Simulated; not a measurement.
Computed results, one entry a study.

```
! title: How FeBiO3 absorbs and reflects light
! method: DFT, PBE, plane-wave PAW, default files, scalar-relativistic, independent-particle optical response without local fields
! program: unnamed code
! settings: response mesh 6×6×6, line width 0.15 eV, cutoff 420 eV, Fermi-Dirac occupations, smearing width 0.05 eV, collinear spin, starting moments 0 0 3 3 0 0 0 0 0 0 μB
! cost: 1 run, 43 min in all on 4 threads of Intel Xeon at 2.50GHz (Skylake/Cascade Lake), shared host (the runs of this entry)
! notes: In doubt: warnings of the run leave room for a lower electronic state, so energies may not be the lowest and differences between runs may mislead. The run is spin-polarised, with a total moment of 8.30 μB a cell (absolute 8.31). The program’s warnings: optics on partly filled bands and other magnetic order. The Fermi-Dirac width of 0.05 eV acts as an electron temperature of 580 K in the carriers’ term. In the base run ε includes the program’s bounded estimate of what the bands above those summed add. Spin-orbit coupling is left out although heavy atoms are present. The magnetic state comes from one start and need not be the lowest.
! main peak of the optical conductivity above 1 eV, first axis: 6.03 eV
! Drude plasma energy, first axis: 2.52 eV
! centre of weight of the strongest loss peak in the window, first axis: 10.0 eV
CELL_PARAMETERS angstrom
2.79380 1.61300 4.62233
-2.79380 1.61300 4.62233
0.00000 -3.22600 4.62233
ATOMIC_POSITIONS crystal
Bi 0.50000 0.50000 0.50000
Bi 0.00000 0.00000 0.00000
Fe 0.27880 0.27880 0.27880
Fe 0.77880 0.77880 0.77880
O 0.55770 0.10270 0.97670
O 0.10270 0.97670 0.55770
O 0.97670 0.55770 0.10270
O 0.05770 0.47670 0.60270
O 0.60270 0.05770 0.47670
O 0.47670 0.60270 0.05770
```

[Logs are printed without paths, hosts, clocks, repeated set-up lines and the standing remarks that a program may print on its own settings, such as how far it seeks lower states.]

[Hosts, paths, dates, database ids (printed as entryN), source tags and the programs' standing remarks are cut or masked in the printed files.]
